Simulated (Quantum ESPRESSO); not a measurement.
Records of electronic-structure calculations.

```
HfS2 (P-3m1): modes at Γ and the response to a field
1.0
     3.54635    0.00000    0.00000
    -1.77317    3.07123    0.00000
     0.00000    0.00000    5.65459
Hf S
1 2
Direct
  0.00000 0.00000 0.00000
  0.66667 0.33333 0.74491
  0.33333 0.66667 0.25509
# method: DFT LDA, scalar-relativistic, plane waves, PseudoDojo norm-conserving pseudopotentials
# program: Quantum ESPRESSO 7.5
# settings of one run: cutoff 50 Ry, 9×9×4 k-mesh, fixed occupations, response threshold 1.00e-18, field response on, q point (0, 0, 0)
# notes: The field response is not converged in its k mesh. ε∞, the Born charges and what follows from them are probably not converged in the k mesh. Left out of this account: PBE with PseudoDojo NC, since it is gradient-corrected and no frozen-mode check or second program bears its response out. What is said of the levels holds for those shown. These are harmonic frequencies at zero temperature: anharmonic shifts and linewidths and thermal expansion are left out. Spin-orbit coupling is left out, which can matter for the heavy elements here. The relaxation ran at 50 Ry, under the 58 Ry recommended for these files; the stress of so short a basis can leave the cell about one per cent too small. The structure comes from a database and need not be the phase that is stable at ambient conditions.
# space group after relaxation: P-3m1
# volume per atom: 20.5 Å³
# gap on the k-mesh: 0.623 eV
# highest optical zone-centre mode (no LO-TO term): 336.0 cm⁻¹
# lowest optical zone-centre mode: 155.2 cm⁻¹
# highest mode moved by the LO-TO term (probably not converged in the k mesh): 327.6 cm⁻¹
# mean high-frequency dielectric constant (probably not converged in the k mesh): 10.9
# largest Born charge in size (third of the trace) (probably not converged in the k mesh): 5.42 e
# mean static dielectric constant (probably not converged in the k mesh): 34.6
# imaginary optical modes at the zone centre (no q mesh in this session): none
```

Wall times in the study that this comes from, which may hold more runs than are used here (LDA, HfS2, 3 atoms, cutoff 50 Ry), on shared hosts:

| program | run | k-mesh | hardware | runs | wall time |
| --- | --- | --- | --- | --- | --- |
| Quantum ESPRESSO's pw.x | SCF | 6×6×4 | 4 MPI ranks of Arm Neoverse V2 | 1 | 4.2 s |
| Quantum ESPRESSO's pw.x | cell relaxation | 9×9×4 | 4 MPI ranks of Arm Neoverse V2 | 2 | 70 s to 1.8 min each |
| Quantum ESPRESSO's pw.x | SCF | 9×9×4 | 4 MPI ranks of Arm Neoverse V2 | 1 | 9.8 s |
| Quantum ESPRESSO's ph.x | phonons by linear response | 9×9×4 | 4 MPI ranks of Arm Neoverse V2 | 1 | 3.7 min |
| Quantum ESPRESSO's dynmat.x | zone-centre modes, IR and Raman | 9×9×4 | 1 thread of Arm Neoverse V2 | 4 | 0.47 s each |

Each time is that of one step. Some steps read the files of earlier runs, which need not all be listed here.

[Host names and launcher messages were left out of these logs when they were recorded.]

[Logs are printed without paths, hosts, clocks, repeated set-up lines and the standing remarks that a program may print on its own settings, such as how far it seeks lower states.]

[Hosts, paths, dates, database ids (printed as entryN), source tags and the programs' standing remarks are cut or masked in the printed files.]
